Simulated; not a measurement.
## Mn2SnS4: which magnetic order is lowest

Wanted: the moments of Mn2SnS4 and the energy of each order that was tried.

Calculated with an electronic-structure code; LDA with U = 4 eV on Mn d; plane-wave spin-polarised DFT, collinear, default PAW files, self-consistent single point.

**1. Starting point**

The structure is monoclinic, space group P2/m (No. 10). Conventional cell: a = 6.191 Å, b = 3.634 Å, c = 6.794 Å, α = 90.00°, β = 106.69°, γ = 90.00°. Nearest to Mn lie 6 S at 2.46 to 2.54 Å. Nearest to Mn lie 6 S at 2.45 to 2.46 Å. Sn has 6 S at 2.79 to 2.80 Å nearest. S has 3 Mn at 2.45 to 2.46 Å and 1 Sn at 2.79 Å nearest. Nearest to S lie 3 Mn at 2.46 to 2.54 Å and 2 Sn at 2.80 Å. Farther neighbours and most contacts between anions are not listed.

**2. Order 1, typed as ferro ++**

The first start has every moment pointing the same way.

File input.yaml:

```yaml
crystal:
  lattice:
    - [6.190609, 0.0, 0.0]
    - [0.0, 3.633654, 0.0]
    - [-1.950851, 0.0, 6.507401]
  atoms:
    - { symbol: Mn, position: [0.5, 0.0, 0.5], spin: 4.5 }
    - { symbol: Mn, position: [0.0, 0.5, 0.5], spin: 4.5 }
    - { symbol: Sn, position: [0.0, 0.0, 0.0] }
    - { symbol: S, position: [0.225117, 0.0, 0.698687] }
    - { symbol: S, position: [0.258111, 0.5, 0.284522] }
    - { symbol: S, position: [0.774883, 0.0, 0.301313] }
    - { symbol: S, position: [0.741889, 0.5, 0.715478] }
magnetization:
  spin_polarized: true
kpoints:
  mp_grid: { grid: [4, 6, 4] }
hamiltonian:
  xc: lda
  hubbard:
    sites: [{ species: Mn, l: d, u_eff: 4.0 }]
    projectors: ortho-atomic
scf:
  occupations: { method: fermi_dirac, width: 0.1 }
checkpoint:
  write: ground.run
  compress: false
  write_wavefunctions: false
  write_every: 100000
```

Started as:

```
$ dft run input.yaml --threads 4 --pin off --max-ram 8192MiB --backend cpu --events-out ev --progress --plain --runs-dir out
```

Then come: run 2 (antiferro +−); run 3 (antiferro q=(1/2,0,0) +−+−); order 4, typed as antiferro q=(0,1/2,0) +−+−; start 5: antiferro q=(1/2,1/2,0) +−+−; ranking; do the couplings give these energies?. Settings of the main run: cutoff 420 eV, 4×6×4 k-mesh, Fermi-Dirac occupations, smearing width 0.1 eV, start orbitals atoms, PAW set soft 2.

Before running: what should come out for the largest site moment in that state and net moment a cell in that state?

The site moments add up to 7.52 μB, near the cell's 8.15 μB; the rest lies between the atoms. Symmetry leaves 5 kinds of site among the 7 atoms, and equivalent atoms carry values of equal size. Of the runs that finished, the ferromagnetic state from the start «ferro ++» lies lowest, with moments up to 4.16 μB, 80 meV a magnetic atom below the next, an antiferromagnetic state.

| Property | Result |
| --- | --- |
| lowest state found | ferromagnetic (started as ferro ++) |
| largest site moment in that state | 4.16 μB |
| net moment a cell in that state | 8.15 μB |
| next state | antiferromagnetic, 79.7 meV a magnetic atom higher |

The moments on Mn change by no more than 1 % between the orders, so they keep their size. The couplings rank the orders otherwise than the self-consistent runs; why was not tested.

Wall times in the study that this comes from, which may hold more runs than are used here (LDA+U, spin-polarised, Mn2SnS4, cutoff 420 eV), all on 4 threads of Arm Neoverse V2, shared host:

| run | atoms | k-mesh | runs | wall time |
| --- | --- | --- | --- | --- |
| SCF | 7 | 4×6×4 | 2 | 11 to 13 s each |
| SCF | 14 | 2×6×4 | 1 | 23 s |
| SCF | 14 | 4×3×4 | 1 | 19 s |
| SCF | 14 | 4×6×4 | 1 | 40 s |
| SCF, exchange couplings and bands, from a saved state | 7 | 4×6×4 | 1 | 16 min |

Each time is that of one step. Some steps read the files of earlier runs, which need not all be listed here.

[Logs and program files are shortened in this print: banners, set-up blocks, solver, clock and traceback lines can be left out without a mark of their own.]

[Logs are printed without paths, hosts, clocks, repeated set-up lines and the standing remarks that a program may print on its own settings, such as how far it seeks lower states.]

[Hosts, paths, dates, database ids (printed as entryN), source tags and the programs' standing remarks are cut or masked in the printed files.]

[Where a cell is said to come from a database of computed structures, the database is the Materials Project.]
